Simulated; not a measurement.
# SrZn2N2: complex band structure, part 2 of 3

How good a tunnel barrier is SrZn2N2, and along which direction does it leak most?

PBE DFT, plane waves, PAW files (the session's first sound run).

So far, gap on the k-mesh (eV): step 2 (the bulk crystal and its band edges) 0.435.

## Step 5: Decaying states in the gap, plane (101), k-mesh 8×8×8

Level of this step: PBE DFT, plane waves, PAW files; complex bands by layer matching along the plane's normal.

The same for the (101) plane, at (0, 0) and (0.5, 0), to see how the decay depends on direction.

input.yaml reads:

```yaml
crystal:
  lattice:
    - [7.2243831732, 0.0, 0.0]
    - [0.8836753475, 3.4622444313, 0.0]
    - [-0.8836753475, 2.0694354696, 2.7757113213]
  atoms:
    - { symbol: Sr, position: [0.5, 0.5, 0.5] }
    - { symbol: Zn, position: [0.129112, 0.5375546667, 0.7957786667] }
    - { symbol: Zn, position: [0.870888, 0.4624453333, 0.2042213333] }
    - { symbol: "N", position: [0.774653, 0.8920136667, 0.4413196667] }
    - { symbol: "N", position: [0.225347, 0.1079863333, 0.5586803333] }
kpoints:
  mp_grid: { grid: [8, 8, 8] }
scf:
  occupations: { method: fixed }
hamiltonian:
  xc: pbe
output:
  eigenvalues: true
  transmission:
    leads: [[0, 0]]
    kpoints: [[0.0, 0.0], [0.5, 0.0]]
    e_range: [-1.0, 1.43]
    de: 0.05
```

On the command line:

```console
> dft run input.yaml --threads 2 --pin off --max-ram 4096MiB --backend cpu --events-out ev --progress --plain --runs-dir out
```

Numbers of over 12 decimals in the logs are rounded to 6 here.

Output:

```text
[...]
Crystal: 5 atoms, lattice volume = 69.428 Å³
Basis set: ecut = 420 eV, 1323 PW (Γ)
Bands: 27, of which v1, the nominal top of the filled ones, is band 22 counted from 1 (21 counted from 0)
Symmetry: 12 space group operations
[...]
k-points: 65 of 512
[...]
SCF iter   1: F=—  HF=-10951.587118 eV  |F-HF|=—  |Δ(HF+E_count)|=         —  Δρ=1.61e-3  dr2=2.98e-3  ethr=1.77e-3  ⟨swp⟩=5.0  Hψ=7699  notcnv=0  defer=164
[...]
SCF iter   8: F=-10951.588945 eV  HF=-10951.588945 eV  |F-HF|=1.50e-8  |Δ(HF+E_count)|=   1.80e-8  Δρ=5.62e-6  dr2=2.50e-8  ethr=2.27e-10  ⟨swp⟩=10.6  Hψ=8514  notcnv=0
SCF 1 converged in 8 iterations: F = -10951.588945 eV  dr2 = 2.50e-8
[...]
transmission: 6 of 12 steps passed
transmission: 12 of 12 steps passed
SCF converged after 8 iterations
Free energy (F): -10951.588945 eV
[...]
Internal energy: -10951.588945 eV  (E = F + TS)
E sigma→0 (E₀):  -10951.588945 eV
Fermi energy:    10.008038 eV
[...]
--- Band table (eV; the first three rows and the last of 65) ---
  k-point 0: bands = [... 18 lower, 9.0780, 9.8885, 10.0080, 10.0080, 10.4437, 12.8459, 13.6473, 15.3274, ... 1 higher]
  k-point 1: bands = [... 18 lower, 8.8014, 8.9155, 9.7567, 9.8534, 11.4941, 13.2404, 13.8283, 15.2217, ... 1 higher]
  k-point 2: bands = [... 18 lower, 8.2567, 8.4578, 9.5018, 9.5599, 12.4769, 12.9986, 14.5814, 14.8876, ... 1 higher]
  k-point 64: bands = [... 18 lower, 9.4543, 9.4543, 9.5394, 9.5394, 12.2846, 12.3660, 13.5993, 15.1615, ... 1 higher]
--- Transmission ---
  basis      : 215 plane waves across, 6 finite elements along
  points     : 2, as listed
[...]
crystal 0  : Zn2N2Sr1, at the sites [0, 0], period 2.7757 Å: whole cells are its period
[...]
channels       : 0.000000e0 a spin
[...]
slowest decay  : 0.0446 /Å at (0.0000, 0.0000)
```

Elapsed: 80 s, on 2 threads of Arm Neoverse N1, shared host; peak memory 0.59 GiB; 2 min of CPU time.

Numbers from this step:

* free energy: -10951.5889 eV
* gap on the k-mesh: 0.4357 eV
* level to which the leads are filled: 0.2178 eV from the Fermi level
* decay constant at the filling level, zone centre: 0.04463 Å⁻¹
* decay constant at the filling level, slowest listed point: 0.0446 Å⁻¹

K parallel (0, 0); values up to 1.5 1/Å, a degenerate pair printed once or twice; energies at which all values exceed this have no row. The Im kz of the slowest decaying states by energy, zero at the highest filled level on the SCF mesh:

| energy (eV) | decay 1 (Å⁻¹) | decay 2 (Å⁻¹) | decay 3 (Å⁻¹) | decay 4 (Å⁻¹) |
| --- | --- | --- | --- | --- |
| -1.000 | 0.313 | 0.388 | 0.596 | 0.816 |
| -0.900 | 0.0607 | 0.123 | 0.305 | 0.331 |
| -0.750 | 0.142 | 0.181 | 0.191 | 0.279 |
| -0.650 | 0.173 | 0.248 | 0.375 | 0.768 |
| -0.500 | 0.207 | 0.261 | 0.469 | 0.747 |
| -0.400 | 0.225 | 0.297 | 0.525 | 0.733 |
| -0.300 | 0.239 | 0.320 | 0.583 | 0.718 |
| -0.150 | 0.256 | 0.343 | 0.690 | 0.695 |
| -0.050 | 0.151 | 0.261 | 0.354 | 0.679 |
| 0.000 | 0.0058 | 0.0223 | 0.217 | 0.256 |
| 0.100 | 0.0382 | 0.210 | 0.278 | 0.366 |
| 0.200 | 0.0446 | 0.288 | 0.307 | 0.373 |
| 0.300 | 0.0413 | 0.330 | 0.344 | 0.378 |
| 0.450 | 0.345 | 0.366 | 0.385 | 0.408 |
| 0.550 | 0.346 | 0.389 | 0.393 | 0.442 |
| 0.700 | 0.356 | 0.393 | 0.414 | 0.485 |
| 0.800 | 0.367 | 0.396 | 0.417 | 0.509 |
| 0.900 | 0.387 | 0.398 | 0.405 | 0.527 |
| 1.050 | 0.395 | 0.400 | 0.518 | 0.558 |
| 1.150 | 0.391 | 0.401 | 0.516 | 0.573 |
| 1.300 | 0.381 | 0.402 | 0.516 | 0.544 |
| 1.400 | 0.373 | 0.402 | 0.513 | 0.517 |

K parallel (0, 0). Table of Re kz of states that move upwards by energy, zero at the highest filled level on the SCF mesh:

| energy (eV) | channel 1 (Å⁻¹) | channel 2 (Å⁻¹) | channel 3 (Å⁻¹) |
| --- | --- | --- | --- |
| -1.000 | -0.230 | -0.185 | -0.0920 |
| -0.950 | -0.219 | -0.0975 | -0.0476 |
| -0.850 | -0.198 | - | - |
| -0.800 | -0.188 | - | - |
| -0.750 | -0.178 | - | - |
| -0.700 | -0.968 | -0.167 | - |
| -0.600 | -0.801 | -0.753 | -0.147 |
| -0.550 | -0.683 | -0.651 | -0.137 |
| -0.500 | -0.622 | -0.555 | -0.127 |
| -0.400 | -0.516 | -0.433 | -0.107 |
| -0.350 | -0.468 | -0.381 | -0.0962 |
| -0.300 | -0.421 | -0.332 | -0.0852 |
| -0.200 | -0.327 | -0.225 | -0.0606 |
| -0.150 | -0.277 | -0.160 | -0.0425 |
| -0.100 | -0.222 | -0.0751 | - |
| -0.050 | -0.153 | -0.0354 | - |
| 0.000 | - | - | - |
| 0.050 | - | - | - |
| 0.100 | - | - | - |
| 0.150 | - | - | - |
| 0.250 | - | - | - |
| 0.300 | - | - | - |
| 0.350 | - | - | - |
| 0.450 | 0.0166 | - | - |
| 0.500 | 0.0370 | - | - |
| 0.550 | 0.0518 | - | - |
| 0.600 | 0.0650 | - | - |
| 0.700 | 0.0896 | - | - |
| 0.750 | 0.102 | - | - |
| 0.800 | 0.113 | - | - |
| 0.900 | 0.137 | - | - |
| 0.950 | 0.149 | - | - |
| 1.000 | 0.161 | - | - |
| 1.100 | 0.185 | - | - |
| 1.150 | 0.197 | - | - |
| 1.200 | 0.209 | - | - |
| 1.250 | 0.222 | - | - |
| 1.350 | 0.247 | - | - |
| 1.400 | 0.260 | - | - |

K parallel (0.5, 0); values up to 1.5 1/Å, a degenerate pair printed once or twice; energies at which all values exceed this have no row. The Im kz of the slowest decaying states by energy, zero at the highest filled level on the SCF mesh:

| energy (eV) | decay 1 (Å⁻¹) | decay 2 (Å⁻¹) | decay 3 (Å⁻¹) | decay 4 (Å⁻¹) |
| --- | --- | --- | --- | --- |
| -1.000 | 0.207 | 0.326 | 0.837 | 0.912 |
| -0.900 | 0.224 | 0.334 | 0.825 | 0.894 |
| -0.750 | 0.254 | 0.345 | 0.805 | 0.863 |
| -0.650 | 0.276 | 0.352 | 0.791 | 0.838 |
| -0.500 | 0.0299 | 0.119 | 0.304 | 0.360 |
| -0.400 | 0.0773 | 0.200 | 0.297 | 0.320 |
| -0.300 | 0.141 | 0.250 | 0.334 | 0.371 |
| -0.150 | 0.197 | 0.307 | 0.350 | 0.377 |
| -0.050 | 0.226 | 0.336 | 0.359 | 0.380 |
| 0.000 | 0.239 | 0.349 | 0.363 | 0.382 |
| 0.100 | 0.263 | 0.370 | 0.373 | 0.385 |
| 0.200 | 0.286 | 0.376 | 0.388 | 0.394 |
| 0.300 | 0.260 | 0.359 | 0.382 | 0.390 |
| 0.450 | 0.256 | 0.387 | 0.392 | 0.435 |
| 0.550 | 0.255 | 0.390 | 0.394 | 0.449 |
| 0.700 | 0.255 | 0.393 | 0.394 | 0.467 |
| 0.800 | 0.254 | 0.394 | 0.395 | 0.477 |
| 0.900 | 0.253 | 0.393 | 0.395 | 0.486 |
| 1.050 | 0.249 | 0.390 | 0.395 | 0.498 |
| 1.150 | 0.246 | 0.387 | 0.394 | 0.506 |
| 1.300 | 0.240 | 0.378 | 0.391 | 0.510 |
| 1.400 | 0.235 | 0.369 | 0.388 | 0.509 |

At the listed wavevectors the last open channel is at -0.05 eV and the next at +0.45 eV on the grid. At +0.20 eV, the grid energy nearest the filling level (the middle of the gap on the SCF mesh), the slowest state at the listed wavevectors decays with κ = 0.0446 Å⁻¹, its amplitude falling by e over 22 Å; the first such run, plane (100), gave 0.0432 Å⁻¹.

## Step 6: Decay over the two-dimensional zone, plane (101), k-mesh 8×8×8

The listed points could miss the slowest state, so one energy near mid-gap is solved on a mesh of 8×18.

input.yaml, as its differences from that of step 5:

```diff
@@ -19,6 +19,2 @@
   eigenvalues: true
-  transmission:
-    leads: [[0, 0]]
-    kpoints: [[0.0, 0.0], [0.5, 0.0]]
-    e_range: [-1.0, 1.43]
-    de: 0.05
+  transmission: { leads: [[0, 0]], kmesh: [8, 18], e_range: [0.22, 0.23], de: 0.05 }
```

Output:

```text
[...]
Crystal: 5 atoms, lattice volume = 69.428 Å³
Basis set: ecut = 420 eV, 1323 PW (Γ)
Bands: 27, of which v1, the nominal top of the filled ones, is band 22 counted from 1 (21 counted from 0)
Symmetry: 12 space group operations
[...]
k-points: 65 of 512
[...]
SCF iter   1: F=—  HF=-10951.587118 eV  |F-HF|=—  |Δ(HF+E_count)|=         —  Δρ=1.61e-3  dr2=2.98e-3  ethr=1.77e-3  ⟨swp⟩=5.0  Hψ=7699  notcnv=0  defer=164
[...]
SCF iter   8: F=-10951.588945 eV  HF=-10951.588945 eV  |F-HF|=1.50e-8  |Δ(HF+E_count)|=   1.80e-8  Δρ=5.62e-6  dr2=2.50e-8  ethr=2.27e-10  ⟨swp⟩=10.6  Hψ=8514  notcnv=0
SCF 1 converged in 8 iterations: F = -10951.588945 eV  dr2 = 2.50e-8
[...]
transmission: 48 of 444 steps passed
transmission: 96 of 444 steps passed
[...]
transmission: 444 of 444 steps passed
SCF converged after 8 iterations
Free energy (F): -10951.588945 eV
[...]
Internal energy: -10951.588945 eV  (E = F + TS)
E sigma→0 (E₀):  -10951.588945 eV
Fermi energy:    10.008038 eV
[...]
--- Band table (eV; the first three rows and the last of 65) ---
  k-point 0: bands = [... 18 lower, 9.0780, 9.8885, 10.0080, 10.0080, 10.4437, 12.8459, 13.6473, 15.3274, ... 1 higher]
  k-point 1: bands = [... 18 lower, 8.8014, 8.9155, 9.7567, 9.8534, 11.4941, 13.2404, 13.8283, 15.2217, ... 1 higher]
  k-point 2: bands = [... 18 lower, 8.2567, 8.4578, 9.5018, 9.5599, 12.4769, 12.9986, 14.5814, 14.8876, ... 1 higher]
  k-point 64: bands = [... 18 lower, 9.4543, 9.4543, 9.5394, 9.5394, 12.2846, 12.3660, 13.5993, 15.1615, ... 1 higher]
--- Transmission ---
  basis      : 215 plane waves across, 6 finite elements along
  points     : 74, standing for a mesh of 8 x 18
[...]
crystal 0  : Zn2N2Sr1, at the sites [0, 0], period 2.7757 Å: whole cells are its period
[...]
channels       : 0.000000e0 a spin
[...]
slowest decay  : 0.0447 /Å at (0.0000, 0.0000)
```

Wall time 3.2 min (2 threads); peak memory 0.61 GiB.

This step gave:

| Quantity | Value |
| --- | --- |
| least decay constant on the mesh | 0.0447 Å⁻¹ |

Slowest decay constant (1/Å; 0 where a channel is open) over k1 and k2. At 0.2200 eV from the Fermi level.

Values, 18 rows by 8 columns:
```
0.281 0.260 0.262 0.263 0.279 0.287 0.295 0.282
0.255 0.249 0.249 0.255 0.261 0.265 0.265 0.262
0.233 0.235 0.234 0.233 0.233 0.234 0.234 0.233
0.215 0.236 0.218 0.209 0.205 0.203 0.204 0.208
0.208 0.237 0.202 0.185 0.177 0.175 0.179 0.187
0.211 0.227 0.184 0.161 0.152 0.151 0.157 0.174
0.224 0.218 0.169 0.138 0.128 0.128 0.140 0.173
0.249 0.221 0.161 0.115 0.093 0.102 0.138 0.193
0.271 0.230 0.155 0.093 0.045 0.093 0.155 0.230
0.249 0.193 0.138 0.102 0.093 0.115 0.161 0.221
0.224 0.173 0.140 0.128 0.128 0.138 0.169 0.218
0.211 0.174 0.157 0.151 0.152 0.161 0.184 0.227
0.208 0.187 0.179 0.175 0.177 0.185 0.202 0.237
0.215 0.208 0.204 0.203 0.205 0.209 0.218 0.236
0.233 0.233 0.234 0.234 0.233 0.233 0.234 0.235
0.255 0.262 0.265 0.265 0.261 0.255 0.249 0.249
0.281 0.282 0.295 0.287 0.279 0.263 0.262 0.260
0.267 0.271 0.280 0.271 0.267 0.271 0.280 0.271
```
Columns: k1 (b1) from -0.5 to 0.375; rows upwards: k2 (b2) from -0.5 to 0.444.

The least value on the mesh is 0.0447 Å⁻¹ at +0.22 eV. At that energy the listed points give about 0.0444 Å⁻¹ by interpolation, so the mesh holds no clearly slower state.

## Step 7: Decaying states in the gap, plane (001), k-mesh 7×7×4

The same for the (001) plane, at (0, 0) and (0.5, 0), to see how the decay depends on direction.

input.yaml reads:

```yaml
crystal:
  lattice:
    - [3.5732364352, 0.0, 0.0]
    - [1.7866182176, 3.0945135266, 0.0]
    - [0.0, 0.0, 6.278829]
  atoms:
    - { symbol: Sr, position: [0.0, 0.0, 0.5] }
    - { symbol: Zn, position: [0.6666666667, 0.6666666667, 0.129112] }
    - { symbol: Zn, position: [0.3333333333, 0.3333333333, 0.870888] }
    - { symbol: "N", position: [0.6666666667, 0.6666666667, 0.774653] }
    - { symbol: "N", position: [0.3333333333, 0.3333333333, 0.225347] }
kpoints:
  mp_grid: { grid: [7, 7, 4] }
scf:
  occupations: { method: fixed }
hamiltonian:
  xc: pbe
output:
  eigenvalues: true
  transmission:
    leads: [[0, 0]]
    kpoints: [[0.0, 0.0], [0.5, 0.0]]
    e_range: [-1.0, 1.43]
    de: 0.05
```

Output:

```text
[...]
Crystal: 5 atoms, lattice volume = 69.428 Å³
Basis set: ecut = 420 eV, 1323 PW (Γ)
Bands: 27, of which v1, the nominal top of the filled ones, is band 22 counted from 1 (21 counted from 0)
Symmetry: 12 space group operations
[...]
k-points: 28 of 196
[...]
k-point 27: bands = [... 18 lower, 6.7787, 8.0672, 8.1233, 8.6816, 13.5231, 14.2451, 15.1213, 15.9977, ... 1 higher]
--- Transmission ---
  basis      : 91 plane waves across, 9 finite elements along
  points     : 2, as listed
[...]
crystal 0  : N2Zn2Sr1, at the sites [0, 0], period 6.2788 Å: whole cells are its period
[...]
channels       : 0.000000e0 a spin
[...]
slowest decay  : 0.0562 /Å at (0.0000, 0.0000)
[key lines of the parts left out:]
SCF converged after 8 iterations
Free energy (F): -10951.587172 eV
Fermi energy:    10.009355 eV
```

Wall time 18 s (2 threads); peak memory 0.34 GiB; 20 s of CPU time.

At the listed wavevectors the last open channel is at -0.05 eV and the next at +0.45 eV on the grid. At +0.20 eV, the grid energy nearest the filling level (the middle of the gap on the SCF mesh), the slowest state at the listed wavevectors decays with κ = 0.0562 Å⁻¹, its amplitude falling by e over 18 Å; the first such run, plane (100), gave 0.0432 Å⁻¹.

## Step 8: Decay over the two-dimensional zone, plane (001), k-mesh 7×7×4

The listed points could miss the slowest state, so one energy near mid-gap is solved on a mesh of 16×16.

input.yaml, as its differences from that of step 7:

```diff
@@ -19,6 +19,2 @@
   eigenvalues: true
-  transmission:
-    leads: [[0, 0]]
-    kpoints: [[0.0, 0.0], [0.5, 0.0]]
-    e_range: [-1.0, 1.43]
-    de: 0.05
+  transmission: { leads: [[0, 0]], kmesh: [16, 16], e_range: [0.22, 0.23], de: 0.05 }
```

Output:

```text
[...]
Crystal: 5 atoms, lattice volume = 69.428 Å³
Basis set: ecut = 420 eV, 1323 PW (Γ)
Bands: 27, of which v1, the nominal top of the filled ones, is band 22 counted from 1 (21 counted from 0)
Symmetry: 12 space group operations
[...]
k-points: 28 of 196
[...]
k-point 27: bands = [... 18 lower, 6.7787, 8.0672, 8.1233, 8.6816, 13.5231, 14.2451, 15.1213, 15.9977, ... 1 higher]
--- Transmission ---
  basis      : 91 plane waves across, 9 finite elements along
  points     : 30, standing for a mesh of 16 x 16
[...]
crystal 0  : N2Zn2Sr1, at the sites [0, 0], period 6.2788 Å: whole cells are its period
[...]
channels       : 0.000000e0 a spin
[...]
slowest decay  : 0.0553 /Å at (0.0000, 0.0000)
[key lines of the parts left out:]
SCF converged after 8 iterations
Free energy (F): -10951.587172 eV
Fermi energy:    10.009355 eV
```

Wall time 20 s (2 threads); peak memory 0.38 GiB.

The least value on the mesh is 0.0553 Å⁻¹ at +0.22 eV. At that energy the listed points give about 0.0551 Å⁻¹ by interpolation, so the mesh holds no clearly slower state.

## Step 9: Band edges at another level, cutoff 500 eV

This step: r2SCAN DFT, plane waves, PAW files.

The edges again with r2SCAN, at the same atoms. Against that run the cutoff is 500 eV against 420.

input.yaml reads:

```yaml
crystal:
  lattice:
    - [3.5732364352, 0.0, 0.0]
    - [-1.7866182176, 3.0945135266, 0.0]
    - [0.0, 0.0, 6.278829]
  atoms:
    - { symbol: Sr, position: [0.0, 0.0, 0.5] }
    - { symbol: Zn, position: [0.6666666667, 0.3333333333, 0.129112] }
    - { symbol: Zn, position: [0.3333333333, 0.6666666667, 0.870888] }
    - { symbol: "N", position: [0.6666666667, 0.3333333333, 0.774653] }
    - { symbol: "N", position: [0.3333333333, 0.6666666667, 0.225347] }
kpoints:
  mp_grid: { grid: [7, 7, 4] }
  band_path: { path: [VBM, CBM], npoints: 30 }
scf:
  occupations: { method: fixed }
hamiltonian:
  xc: r2scan
output:
  eigenvalues: true
```

Output:

```text
[...]
Crystal: 5 atoms, lattice volume = 69.428 Å³
Basis set: ecut = 500 eV, 1775 PW (Γ), exchange–correlation on 108×108×192 points (64 copies of the dense FFT grid, shifted against one another)
Bands: 27, of which v1, the nominal top of the filled ones, is band 22 counted from 1 (21 counted from 0)
Symmetry: 12 space group operations
[...]
k-points: 28 of 196
[...]
SCF iter   1: F=—  HF=-10978.120661 eV  |F-HF|=—  |Δ(HF+E_count)|=         —  Δρ=1.67e-2  dr2=1.27e-1  dr2_τ=1.06e-1  ethr=1.77e-3  ⟨swp⟩=5.0  Hψ=3385  notcnv=0  defer=64
[...]
SCF iter   8: F=-10978.204182 eV  HF=-10978.204182 eV  |F-HF|=2.59e-8  |Δ(HF+E_count)|=   1.47e-7  Δρ=8.88e-6  dr2=6.15e-8  dr2_τ=5.18e-9  ethr=2.27e-10  ⟨swp⟩=9.9  Hψ=4015  notcnv=0
SCF 1 converged in 8 iterations: F = -10978.204182 eV  dr2 = 6.15e-8
[...]
NSCF: frozen V_eff on 34 k-points
[...]
SCF converged after 8 iterations
Free energy (F): -10978.204182 eV
[...]
Internal energy: -10978.204182 eV  (E = F + TS)
E sigma→0 (E₀):  -10978.204182 eV
Fermi energy:    9.827408 eV
[...]
--- Band table (eV; the first three rows and the last of 28) ---
  k-point 0: bands = [... 18 lower, 8.8766, 9.6916, 9.8274, 9.8274, 10.6341, 13.0883, 13.8805, 15.5815, ... 1 higher]
  k-point 1: bands = [... 18 lower, 8.9938, 8.9938, 9.6644, 9.6644, 11.5622, 12.9124, 13.9215, 15.4904, ... 1 higher]
  k-point 2: bands = [... 18 lower, 9.2559, 9.2559, 9.3583, 9.3583, 12.4482, 12.5993, 13.8403, 15.4061, ... 1 higher]
  k-point 27: bands = [... 18 lower, 6.5416, 7.8293, 7.9071, 8.4562, 13.7360, 14.4897, 15.4333, 16.3002, ... 1 higher]
```

It took 24 s on 2 threads; peak memory 0.47 GiB.

Numbers from this step:

| Property | Result |
| --- | --- |
| free energy | -10978.2042 eV |
| Fermi energy | 9.827 eV |
| gap on the k-mesh | 0.8067 eV |
| gap on path | 0.8067 eV, by band count; negative where bands overlap |
| direct gap on path | 0.8067 eV |

Levels at VBM (eV): -6.84, -6.84, -6.73, -6.73, -6.48, -6.25, -6.25, -6.11, -5.82, -5.82, -4.92, -0.95, -0.95, -0.14, 0.00, 0.00, 0.81, 3.26, 4.05, 5.75, 5.75.

The searched edges give 0.807 eV, as on the mesh.

Between step 2 and this run (r2SCAN and cutoff 500 eV) the value for the gap on the k-mesh moves from 0.435 eV to 0.807 eV. In the generalised Kohn-Sham scheme the meta-GGA's τ-dependent potential widens gaps.

(Continued in part 3 of 3.)

[Logs are printed without paths, hosts, clocks, repeated set-up lines and the standing remarks that a program may print on its own settings, such as how far it seeks lower states.]

[Hosts, paths, dates, database ids (printed as entryN), source tags and the programs' standing remarks are cut or masked in the printed files.]
